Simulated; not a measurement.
# From PBE to G0W0: SnS2 (layers cut from the bulk crystal)

Wanted: the fundamental gap of SnS2 (layers cut from the bulk crystal) with a many-body correction, and what it costs.

Program: an electronic-structure code. Level of theory: PBE, then G0W0 on it, plane waves, PAW. Results are calculated unless marked as measured.

## (1) Starting point

The cell holds 6 atoms: 4 S and 2 Sn. Its edges and angles: a = 3.676 Å, b = 3.676 Å, c = 45.400 Å, α = 90.0°, β = 90.0°, γ = 120.0°. It derives from SnS2. Regions: layer 1, 3 atoms (2 S and 1 Sn); layer 2, 3 atoms (2 S and 1 Sn). Vacuum lies along c.

The start is a generated structure, not a measured one. At the settings of the band run the largest force is still 0.09 eV/Å. The Coulomb interaction is cut off across the vacuum.

## (2) Relaxing the structure

A relaxation at this level of theory: leftover forces would pass straight into the levels.

This step: DFT, PBE-D3(BJ), plane waves, PAW; PAW set soft_1.

The input, input.yaml:

```yaml
crystal:
  lattice:
    - [3.6758468805, 0.0, 0.0]
    - [-1.8379234403, 3.1833767789, 0.0]
    - [0.0, 0.0, 45.4]
  atoms:
    - { symbol: S, position: [0.0, 0.0, 0.3998729221] }
    - { symbol: Sn, position: [0.33333333, 0.66666666, 0.4320580793] }
    - { symbol: S, position: [0.66666667, 0.33333334, 0.4642355733] }
    - { symbol: S, position: [0.0, 0.0, 0.5357644267] }
    - { symbol: Sn, position: [0.66666667, 0.33333334, 0.567949584] }
    - { symbol: S, position: [0.33333333, 0.66666666, 0.6001270779] }
  periodic: [true, true, false]
kpoints:
  mp_grid: { grid: [6, 6, 1] }
hamiltonian:
  xc: pbe
  dispersion: d3bj
  pseudopotentials: { kind: paw, paw: { folder: soft_1 } }
scf:
  occupations: { method: fermi_dirac, width: 0.02 }
relax:
  f_tol: 0.01
  max_steps: 100
  cell: {}
output:
  write_density: true
  write_potential: true
  elf: true
  volumetric_format: npy
```

On the command line:

```console
$ dft run input.yaml --threads 4 --pin off --max-ram 17510MiB --backend cpu --events-out ev --progress --plain --runs-dir out
```

Numbers of over 12 decimals in the logs are rounded to 6 here.

What it wrote:

```text
Engine: dft, aarch64-unknown-linux-gnu
Pseudopotentials: kind: paw
Pseudopotential: S, paw, valence charge 6, recommended cutoff 420 eV (normal), soft_1/S.paw
Pseudopotential: Sn, paw, valence charge 14, recommended cutoff 420 eV (normal), soft_1/Sn.paw
Functional definition: PBE
  parameter kappa = 0.804
  parameter beta = 0.066725
  exchange = pbe_x(kappa = kappa, mu = beta*pi^2/3)
  correlation = pbe_c(beta = beta)
Crystal: 6 atoms, lattice volume = 531.253 Å³
Basis set: ecut = 420 eV, 10351 PW (Γ), exchange–correlation on 50×50×640 points (8 copies of the dense FFT grid, shifted against one another)
Bands: 32, of which v1, the nominal top of the filled ones, is band 26 counted from 1 (25 counted from 0)
Symmetry: 6 space group operations
Space group: P3m1 (ITA 156), of the structure as read, at distance tolerance 8.1e-5 Å
k-points: 7 of 36 (time reversal used)
Non-local potential: S, projectors of the file, l = 0: 2, l = 1: 2, l = 2: 1
Non-local potential: Sn, projectors of the file, l = 0: 2, l = 1: 2, l = 2: 2, l = 3: 1
PAW form: soft (Blöchl's): semilocal exchange-correlation on the pseudo side does not see the compensation charge
PAW one-centre angular grid: S, 110 points (default); XC on 64 Gauss nodes
PAW one-centre angular grid: Sn, 590 points (default); XC on 64 Gauss nodes
Initial density: superposition of atomic densities (neutral atoms: chi_scale 0, normalization atom)
Initial wavefunctions: pseudopotential atomic-orbital guess
Functional: x = pbe(κ = 0.804, μ = 0.219515), c = pbe(β = 0.066725)
SCF iter   1: F=—  HF=-15661.724683 eV  |F-HF|=—  |Δ(HF+E_count)|=         —  Δρ=2.08e-2  dr2=3.61e0  ethr=3.10e-3  ⟨swp⟩=18.1  Hψ=1937  notcnv=0
preconditioner: auto → Resta (q_TF=auto, 1.852 Å⁻¹)  ε∞=1.6  [insulator: Δε(μ)=2.038 eV  Ē_g=15.154 eV  σ=0.020 eV  W_gap=1.00  n_scr=26 (ndim 8)  ℏωp=11.6 eV  f_vac=0.715  D(μ)=0.00/eV (n_scr^D=0)  ε∞_Penn≈1.6  vacuum switching on, ρ_ref=1.7e-2 e/Å³]
SCF iter   2: F=—  HF=-15660.716928 eV  |F-HF|=—  |Δ(HF+E_count)|=    1.01e0  Δρ=8.61e-3  dr2=3.46e-1  ethr=3.10e-3  ⟨swp⟩=5.0  Hψ=641  notcnv=0  defer=13
SCF iter   3: F=—  HF=-15660.671221 eV  |F-HF|=—  |Δ(HF+E_count)|=   4.57e-2  Δρ=4.15e-3  dr2=6.42e-2  ethr=6.66e-4  ⟨swp⟩=4.1  Hψ=434  notcnv=0  defer=13
SCF iter   4: F=—  HF=-15660.671193 eV  |F-HF|=—  |Δ(HF+E_count)|=   2.79e-5  Δρ=1.08e-3  dr2=8.39e-3  ethr=1.24e-4  ⟨swp⟩=3.9  Hψ=446  notcnv=0  defer=13
SCF iter   5: F=—  HF=-15660.674649 eV  |F-HF|=—  |Δ(HF+E_count)|=   3.46e-3  Δρ=7.62e-4  dr2=2.70e-2  ethr=1.61e-5  ⟨swp⟩=5.0  Hψ=565  notcnv=0  defer=13  recentre
SCF iter   6: F=—  HF=-15660.671511 eV  |F-HF|=—  |Δ(HF+E_count)|=   3.14e-3  Δρ=2.09e-4  dr2=1.45e-4  ethr=1.61e-5  ⟨swp⟩=3.6  Hψ=353  notcnv=0  defer=13
SCF iter   7: F=—  HF=-15660.671604 eV  |F-HF|=—  |Δ(HF+E_count)|=   9.27e-5  Δρ=8.62e-5  dr2=8.58e-5  ethr=2.79e-7  ⟨swp⟩=3.7  Hψ=520  notcnv=0  defer=13
SCF iter   8: F=—  HF=-15660.671631 eV  |F-HF|=—  |Δ(HF+E_count)|=   2.68e-5  Δρ=4.07e-5  dr2=2.80e-5  ethr=1.65e-7  ⟨swp⟩=2.9  Hψ=443  notcnv=0  defer=13
SCF iter   9: F=—  HF=-15660.671630 eV  |F-HF|=—  |Δ(HF+E_count)|=   1.12e-6  Δρ=2.30e-5  dr2=2.02e-5  ethr=5.38e-8  ⟨swp⟩=3.3  Hψ=445  notcnv=0  defer=13
SCF iter  10: F=—  HF=-15660.671628 eV  |F-HF|=—  |Δ(HF+E_count)|=   1.47e-6  Δρ=8.14e-6  dr2=2.60e-6  ethr=3.89e-8  ⟨swp⟩=1.9  Hψ=243  notcnv=0  defer=13
SCF iter  11: F=-15660.671628 eV  HF=-15660.671628 eV  |F-HF|=2.61e-8  |Δ(HF+E_count)|=   6.28e-8  Δρ=2.35e-6  dr2=4.89e-8  ethr=1.92e-10  ⟨swp⟩=14.9  Hψ=2592  notcnv=0
SCF 1 converged in 11 iterations: F = -15660.671628 eV  dr2 = 4.89e-8
  greatest PAW one-centre occupation: 0.993 electrons in one spin orbital (limit 2), on the Sn atom at site 4 (counted from 0), in its partial waves of l = 2
relax step   1: F+E_penalty+E_count = -15660.67162815 eV  Δ(F+E_penalty+E_count) = +0.000e0 eV  max|allowed force component| = 2.448e-1 eV/Å  Δτ_max = 0.0000 Å  P = +0.135 N/m  Ω = 531.253 Å³  fix = [c, alpha, beta]  reactions: c +0.000 N/m  (11 SCF iters, dr2 threshold 1.00e-7 eV, accepted)
[...]
relax step   2: F+E_penalty+E_count = -15660.66635597 eV  Δ(F+E_penalty+E_count) = +5.272e-3 eV  max|allowed force component| = 3.733e-1 eV/Å  Δτ_max = 0.1910 Å  P = -0.063 N/m  Ω = 522.444 Å³  energy of the carried Pulay correction = +1.789e-4 eV  fix = [c, alpha, beta]  (9 SCF iters, dr2 threshold 6.00e-7 eV, rejected (line search))
[...]
relax step   3: F+E_penalty+E_count = -15660.69110755 eV  Δ(F+E_penalty+E_count) = -1.948e-2 eV  max|allowed force component| = 2.502e-2 eV/Å  Δτ_max = 0.0916 Å  P = -0.057 N/m  Ω = 528.528 Å³  energy of the carried Pulay correction = +5.502e-5 eV  fix = [c, alpha, beta]  reactions: c -0.000 N/m  (14 SCF iters, accepted)
[...]
relax step   4: F+E_penalty+E_count = -15660.69510501 eV  Δ(F+E_penalty+E_count) = -3.997e-3 eV  max|allowed force component| = 1.803e-2 eV/Å  Δτ_max = 0.0496 Å  P = +0.193 N/m  Ω = 527.544 Å³  energy of the carried Pulay correction = +7.495e-5 eV  fix = [c, alpha, beta]  reactions: c +0.000 N/m  (9 SCF iters, dr2 threshold 3.91e-8 eV, accepted)
[...]
relax step   5: F+E_penalty+E_count = -15660.69640003 eV  Δ(F+E_penalty+E_count) = -1.295e-3 eV  max|allowed force component| = 4.587e-3 eV/Å  Δτ_max = 0.0540 Å  P = +0.157 N/m  Ω = 528.300 Å³  energy of the carried Pulay correction = +5.964e-5 eV  fix = [c, alpha, beta]  reactions: c +0.000 N/m  (9 SCF iters, dr2 threshold 2.54e-8 eV, accepted)
[...]
relax step   6: F+E_penalty+E_count = -15660.69651662 eV  Δ(F+E_penalty+E_count) = -1.166e-4 eV  max|allowed force component| = 2.297e-3 eV/Å  Δτ_max = 0.0091 Å  P = +0.043 N/m  Ω = 528.840 Å³  energy of the carried Pulay correction = +4.871e-5 eV  fix = [c, alpha, beta]  reactions: c +0.000 N/m  (7 SCF iters, dr2 threshold 1.70e-8 eV, accepted)
[...]
relax step   7: F+E_penalty+E_count = -15660.69647197 eV  Δ(F+E_penalty+E_count) = +4.465e-5 eV  max|allowed force component| = 2.298e-3 eV/Å  Δτ_max = 0.0000 Å  P = +0.042 N/m  Ω = 528.840 Å³  fix = [c, alpha, beta]  reactions: c +0.000 N/m  stress off target by 4.23e-2 N/m on what of the cell is left free  SCF on the basis re-selected at this cell (its energy is not comparable with the rows above)  (8 SCF iters)
basis re-selected at this cell: Δ(F+E_penalty+E_count) = +4.465e-5 eV, ΔP = -0.000 N/m vs the last step (what re-selecting the basis moved, of the pressure what is left beyond the Pulay correction that the steps carried, after the strain that the cell walked since its last selection, with what the two solves' SCF thresholds leave and, on support functions, any second-order correction that the steps lacked; it is no m [...]
SCF converged after 8 iterations
Free energy (F): -15660.696472 eV
Harris-Foulkes:  -15660.696472 eV  (|F-HF|=5.64e-11)
Internal energy: -15660.696472 eV  (E = F + TS)
E sigma→0 (E₀):  -15660.696472 eV
Fermi energy:    -6.001470 eV
--- Per-component energies (eV) ---
  E_band       = -918.440735
  E_kinetic    = 757.834507
  E_local      = -165920.748549  (includes V_loc(G=0)·N_el)
  E_nonlocal   = 428.750285
  E_hartree    = 82498.372035
  E_xc         = -604.579698
  E_vxc        = -488.055840  (∫ρ·V_xc dr)
  E_paw        = -11178.222291  (= ΣΔE_a)
  E_vpaw       = -692.965697  (= ΣTr[D̂ρ^β])
  E_aug_tail   = 0.000588  (compensation charges beyond the density's cutoff)
  E_ewald      = 78359.557927
  E_disp       = -1.661276  (pairwise vdW)
  E_smearing   = -0.000000  (= −TS)
  E_closure    = 0.000000  (closes the sum)
  Σ components = -15660.696472   (vs F -15660.696472, Δ=0.00e0)
--- Forces (eV/Å), atoms counted from 1 ---
  atom   1  S      0.00000000    -0.00000000    -0.00229832
  atom   2  Sn     0.00000000     0.00000000     0.00142584
  atom   3  S      0.00000000     0.00000000     0.00136445
  atom   4  S      0.00000000     0.00000000    -0.00205284
  atom   5  Sn    -0.00000000    -0.00000000     0.00003662
  atom   6  S     -0.00000000    -0.00000000     0.00152348
  max |Σ_I F_I| component: 7.65e-7 eV/Å
--- 2D stress c σ (N/m, compression-positive) ---
        0.042343       0.000000       0.000000
        0.000000       0.042343       0.000000
        0.000000       0.000000       0.000000
  P = ½ c Tr σ = 0.0423 N/m
--- Band table (eV; the first three rows and the last of 7) ---
  k-point 0: bands = [... 22 lower, -6.9182, -6.9182, -6.8440, -6.8440, -4.5501, -3.8996, -2.9694, -2.8930, ... 2 higher]
  k-point 1: bands = [... 22 lower, -7.6798, -6.9444, -6.8565, -6.7344, -3.8744, -3.7868, -2.1229, -1.9653, ... 2 higher]
  k-point 2: bands = [... 22 lower, -7.4987, -7.0399, -7.0281, -6.8631, -4.7990, -4.5801, -1.9305, -1.7241, ... 2 higher]
  k-point 6: bands = [... 22 lower, -7.7165, -7.4669, -7.4453, -7.1525, -4.1315, -4.0792, -0.9763, -0.7154, ... 2 higher]
--- Relaxed structure (6 steps of the walk, 5 accepted, 1 SCFs on fresh bases) ---
  F+E_penalty+E_count = -15660.69647197 eV   max|allowed force component| = 2.298e-3 eV/Å   (the final SCF, on the basis selected at the relaxed cell)
  cell:  # Å, volume = 528.8396 Å³
    - [3.667488, 2.8801901208146875e-11, 0]
    - [-1.833744, 3.176138, 0]
    - [0, 0, 45.4]
  atoms:
    - { symbol: S, position: [4.968298745589446e-18, 2.484149372794725e-18, 0.403011] }
    - { symbol: Sn, position: [0.333333, 0.666667, 0.435660] }
    - { symbol: S, position: [0.666667, 0.333333, 0.468255] }
    - { symbol: S, position: [-6.353738356254663e-18, -3.1768691781273355e-18, 0.531752] }
    - { symbol: Sn, position: [0.666667, 0.333333, 0.564356] }
    - { symbol: S, position: [0.333333, 0.666667, 0.596975] }
```

The job ended after 26 s (4 threads of Arm Neoverse V1, shared host; peak memory 0.82 GiB).

Step by step:

| step | energy less that of the first step (eV) | largest force component (eV/Å) | volume (Å³) |
| --- | --- | --- | --- |
| 1 | 0.0000 | 0.2448 | 531.25 |
| 2 | 0.0053 | 0.3733 | 522.44 |
| 3 | -0.0195 | 0.0250 | 528.53 |
| 4 | -0.0235 | 0.0180 | 527.54 |
| 5 | -0.0248 | 0.0046 | 528.30 |
| 6 | -0.0249 | 0.0023 | 528.84 |
| 7* | -0.0248 | 0.0023 | 528.84 |

Relaxation steps marked * repeat the geometry before them on a plane-wave basis chosen anew for their cell, so energy and pressure can jump there. Relaxation step 2 was tried and not accepted.

Forces are held to the 6 operations that the run works with; a distortion that breaks them can't arise in this run.

| cell as run | before | after | change |
| --- | --- | --- | --- |
| a (Å) | 3.676 | 3.667 | -0.2 % |
| b (Å) | 3.676 | 3.667 | -0.2 % |

The atoms that moved most (Å, along periodic axes as changes of fractional coordinates times the final cell, across vacuum about the mean position):

| atom | dx | dy | dz | length |
| --- | --- | --- | --- | --- |
| S3 | 0.000 | 0.000 | 0.182 | 0.182 |
| S4 | 0.000 | 0.000 | -0.182 | 0.182 |
| Sn2 | 0.000 | 0.000 | 0.164 | 0.164 |
| Sn5 | 0.000 | 0.000 | -0.163 | 0.163 |
| S6 | 0.000 | 0.000 | -0.143 | 0.143 |
| S1 | 0.000 | 0.000 | 0.142 | 0.142 |

Final coordinates:

```cif
data_structure
_symmetry_space_group_name_H-M 'P 1'
_symmetry_Int_Tables_number 1
_cell_length_a 3.6675
_cell_length_b 3.6675
_cell_length_c 45.4000
_cell_angle_alpha 90.000
_cell_angle_beta 90.000
_cell_angle_gamma 120.000
_cell_volume 528.84
loop_
_atom_site_label
_atom_site_type_symbol
_atom_site_fract_x
_atom_site_fract_y
_atom_site_fract_z
_atom_site_occupancy
S1 S 0.00000 0.00000 0.40301 1
Sn2 Sn 0.33333 0.66667 0.43566 1
S3 S 0.66667 0.33333 0.46825 1
S4 S 0.00000 0.00000 0.53175 1
Sn5 Sn 0.66667 0.33333 0.56436 1
S6 S 0.33333 0.66667 0.59697 1
```

## (3) The PBE band structure

Levels along a band path, at the cheap level, show where the edges lie and whether the meshes to come will hold them.

This step: DFT, PBE, plane waves, PAW; PAW set soft_1.

The cell differs from the one that the last finished run ended in (c 45.400 → 40.800 Å).

The input, input.yaml:

```yaml
crystal:
  lattice:
    - [3.6674883422, 0.0, 0.0]
    - [-1.8337441711, 3.1761380724, 0.0]
    - [0.0, 0.0, 40.8]
  atoms:
    - { symbol: S, position: [0.0, 0.0, 0.3920838317] }
    - { symbol: Sn, position: [0.3333333333, 0.6666666667, 0.4284140524] }
    - { symbol: S, position: [0.6666666667, 0.3333333333, 0.4646837658] }
    - { symbol: S, position: [0.0, 0.0, 0.535339568] }
    - { symbol: Sn, position: [0.6666666667, 0.3333333333, 0.5716199802] }
    - { symbol: S, position: [0.3333333333, 0.6666666667, 0.6079161683] }
  periodic: [true, true, false]
kpoints:
  mp_grid: { grid: [6, 6, 1] }
  band_path:
    path:
      - [0, 0, 0]
      - [0.5, 0, 0]
      - [0.3333333333333, 0.3333333333333, 0]
      - [0, 0, 0]
    npoints: 10
hamiltonian:
  xc: pbe
  pseudopotentials: { kind: paw, paw: { folder: soft_1 } }
scf:
  occupations: { method: fermi_dirac, width: 0.02 }
  n_extra_bands: 6
output:
  eigenvalues: true
  forces: true
  stress: true
  write_density: true
  write_potential: true
  elf: true
  volumetric_format: npy
```

What it wrote:

```text
[...]
Crystal: 6 atoms, lattice volume = 475.257 Å³
Basis set: ecut = 420 eV, 9257 PW (Γ), exchange–correlation on 50×50×576 points (8 copies of the dense FFT grid, shifted against one another)
Bands: 32, of which v1, the nominal top of the filled ones, is band 26 counted from 1 (25 counted from 0)
Symmetry: 6 space group operations
[...]
k-points: 7 of 36 (time reversal used)
[...]
SCF iter   1: F=—  HF=-15660.064584 eV  |F-HF|=—  |Δ(HF+E_count)|=         —  Δρ=2.17e-2  dr2=3.56e0  ethr=3.10e-3  ⟨swp⟩=17.7  Hψ=1889  notcnv=0
[...]
SCF iter  11: F=-15659.035190 eV  HF=-15659.035190 eV  |F-HF|=3.72e-8  |Δ(HF+E_count)|=   6.59e-9  Δρ=1.87e-6  dr2=5.05e-8  ethr=1.92e-10  ⟨swp⟩=28.9  Hψ=2897  notcnv=0
SCF 1 converged in 11 iterations: F = -15659.035190 eV  dr2 = 5.05e-8
[...]
NSCF: frozen V_eff on 31 k-points
SCF converged after 11 iterations
Free energy (F): -15659.035190 eV
[...]
Internal energy: -15659.035190 eV  (E = F + TS)
E sigma→0 (E₀):  -15659.035190 eV
Fermi energy:    -6.001425 eV
[...]
--- Forces (eV/Å), atoms counted from 1 ---
  atom   1  S      0.00000000    -0.00000000    -0.08892543
  atom   2  Sn    -0.00000000     0.00000000    -0.06539649
  atom   3  S      0.00000000     0.00000000    -0.01930929
  atom   4  S      0.00000000     0.00000000     0.02060189
  atom   5  Sn     0.00000000    -0.00000000     0.06500367
  atom   6  S      0.00000000    -0.00000000     0.08802582
  max |Σ_I F_I| component: 1.70e-7 eV/Å
--- 2D stress c σ (N/m, compression-positive) ---
        2.467859       0.000000       0.000000
       -0.000000       2.467859       0.000000
        0.000000       0.000000       0.000000
  P = ½ c Tr σ = 2.4679 N/m
--- Band table (eV; the first three rows and the last of 7) ---
  k-point 0: bands = [... 22 lower, -6.9182, -6.9182, -6.8439, -6.8439, -4.5500, -3.8996, -2.9694, -2.8929, ... 2 higher]
  k-point 1: bands = [... 22 lower, -7.6797, -6.9444, -6.8564, -6.7343, -3.8744, -3.7867, -2.1229, -1.9653, ... 2 higher]
  k-point 2: bands = [... 22 lower, -7.4987, -7.0398, -7.0281, -6.8631, -4.7989, -4.5800, -1.9305, -1.7240, ... 2 higher]
  k-point 6: bands = [... 22 lower, -7.7165, -7.4668, -7.4453, -7.1525, -4.1314, -4.0792, -0.9763, -0.7154, ... 2 higher]
```

Wall time 9.9 s (4 threads); peak memory 0.84 GiB.

This step gave:

* filled bands: 26
* gap: 1.449 eV
* valence top at: k = (0.150, 0.000, 0.000)
* conduction bottom at: M
* least direct gap: 1.669 eV
* cell height: 40.8 Å
* thickness between outer atoms: 8.806 Å
* ionisation potential (top face): 6.724 eV
* electron affinity (top face): 5.276 eV

The gap is indirect, with the least direct gap 0.22 eV higher.

The electronic bands at the labelled points (eV, zero at the top of the highest nominally filled band):

| point | band 23 | band 24 | band 25 | band 26 | band 27 | band 28 | band 29 | band 30 |
| --- | --- | --- | --- | --- | --- | --- | --- | --- |
| Γ | -0.18 | -0.18 | -0.11 | -0.11 | 2.18 | 2.83 | 3.76 | 3.84 |
| halfway | -0.90 | -0.22 | -0.20 | -0.05 | 2.43 | 2.64 | 4.80 | 5.06 |
| M | -0.72 | -0.43 | -0.42 | -0.22 | 1.45 | 1.68 | 4.63 | 4.79 |
| halfway | -0.96 | -0.78 | -0.53 | -0.35 | 2.25 | 2.35 | 5.59 | 5.73 |
| K | -0.98 | -0.73 | -0.71 | -0.42 | 2.60 | 2.65 | 5.76 | 6.02 |
| halfway | -0.97 | -0.82 | -0.48 | -0.04 | 2.74 | 2.92 | 5.50 | 5.52 |
| Γ | -0.18 | -0.18 | -0.11 | -0.11 | 2.18 | 2.83 | 3.76 | 3.84 |

Valence density in the ca plane at fractional y = 0.333, with atoms of S and Sn within 0.2 Å of it. It is the smooth field of the valence electrons, not physical close to the nuclei.

Ten steps, logarithmic in the rise over the least value, from '0' (0 e/Å³) to '9' (10 e/Å³), each cell a mean:
```
00000000000000000011122122334331001122234432
00000000000000000000111112455543100112367753
00000000000000000000000113454453100012589973
00000000000000000000000113453453100012589973
00000000000000000000011112455543100112478753
00000000000000000001111122344432101122345432
00000000000000000012222222222211001222222222
00000000000000000112333332211100011233221223
00000000000000000123333332211100011233221123
00000000000000000012232222222210001222222222
```
Columns run along c (16.0 Å, from fractional 0.21 to 0.61 of the cell), rows up along a (3.7 Å). Atoms in or near the plane, at fractional coordinates: S at (0.46, 0.67), Sn at (0.57, 0.67).

Electrostatic potential energy in the ca plane at fractional y = 0.333, with atoms of S and Sn within 0.2 Å of it. With pseudopotentials it is smooth inside the atoms' cores, unlike the true potential.

Ten even steps from '0' (-37 eV) to '9' (0 eV), each cell a mean:
```
99999999999999999999988888876689999988742367
99999999999999999999999888620048999987402116
99999999999999999999999998400017999986149714
99999999999999999999999998400017999986159814
99999999999999999999999888610048999987313215
99999999999999999999998888765579999988632257
99999999999999999998888767788899999988877788
99999999999999999998777656789999999888888888
99999999999999999998777656789999999878888888
99999999999999999998888767788999999888887788
```
Columns run along c (16.0 Å, from fractional 0.21 to 0.61 of the cell; values clipped at the 3rd and 97th percentile), rows up along a (3.7 Å). Atoms in or near the plane, at fractional coordinates: S at (0.46, 0.67), Sn at (0.57, 0.67).

(Part 1 of 2 ends here.)

[Paths, hosts, dates, memory and timing lines, banners, echoed tables and standing remarks are left out of the program output.]

[Logs are printed without paths, hosts, clocks, repeated set-up lines and the standing remarks that a program may print on its own settings, such as how far it seeks lower states.]

[Runs of the session that timed out or met a known fault of the program may be left out.]

[Cells called generated may have been cut or substituted from an entry of the Crystallography Open Database or the Materials Project.]

[Hosts, paths, dates, database ids (printed as entryN), source tags and the programs' standing remarks are cut or masked in the printed files.]
